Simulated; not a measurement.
```cif
data_tb
_symmetry_space_group_name_H-M 'P6_3/mmc'
_symmetry_Int_Tables_number 194
_cell_length_a 3.6264
_cell_length_b 3.6264
_cell_length_c 5.6506
_cell_angle_alpha 90.000
_cell_angle_beta 90.000
_cell_angle_gamma 120.000
_cell_volume 64.36
loop_
_atom_site_label
_atom_site_type_symbol
_atom_site_symmetry_multiplicity
_atom_site_Wyckoff_symbol
_atom_site_fract_x
_atom_site_fract_y
_atom_site_fract_z
_atom_site_occupancy
Tb1 Tb 2 c 0.33333 0.66667 0.25000 1
_calc_subject 'λ, α²F and ρ(T) of Tb (P6_3/mmc)'
_calc_method 'DFT PBE, scalar-relativistic, plane waves, norm-conserving pseudopotentials, 4f of the trivalent lanthanide in the core'
_calc_program 'unnamed code'
_calc_settings_of_one_run 'cutoff 680.285 eV, 12×12×6 k-mesh, Methfessel-Paxton occupations, smearing width 0.2 eV, 18×18×12 scattering mesh, 3×3×2 q-mesh'
_calc_cost '8 runs, 16 min in all on 4 threads of Arm Neoverse V1, shared host (the runs of this entry)'
_calc_notes 'This run has no spin polarisation, although Tb can carry a moment. The resistivity is not converged: the component that moves most changes by 14 % between the two finest meshes at 300 K. At 800 K the mean free path from ρℓ/ρ falls to about 0.59 nm in the direction where it is shortest, a few atomic spacings, where real metals begin to saturate below the Boltzmann values. In the run quoted no mode is imaginary at the wavevectors of the 3×3×2 mesh; wavevectors off that mesh are interpolated. Only scattering by harmonic phonons counts; impurities, grain boundaries and thermal expansion are left out.'
_calc_run 'PBE, q 3×3×2, k 12×12×6, scattering 18×18×12'
_calc_coupling_constant_lambda '0.844'
_calc_log_mean_phonon_energy_omega_log '7.77 meV'
_calc_states_at_the_fermi_level '1.85 states/eV/spin/cell'
_calc_resistivity_at_300_k '74.5, 74.5, 37.1 μΩ cm (xx, yy, zz)'
_calc_drude_plasma_energy '3.77, 3.77, 5.38 eV (xx, yy, zz)'
_calc_resistivity_times_mean_free_path '13.2, 13.2, 6.15 × 10⁻¹⁶ Ω m² (xx, yy, zz)'
_calc_hall_coefficient_at_300_k '-1.8, -1.8, -33 (field along x, y, z) × 10⁻¹¹ m³/C'
_calc_change_between_its_two_finest_scattering_meshes 'λ 0 %, resistivity at 300 K 14 %'
_calc_time_of_that_run '6.1 min'
```

[Logs are printed without paths, hosts, clocks, repeated set-up lines and the standing remarks that a program may print on its own settings, such as how far it seeks lower states.]

[Hosts, paths, dates, database ids (printed as entryN), source tags and the programs' standing remarks are cut or masked in the printed files.]
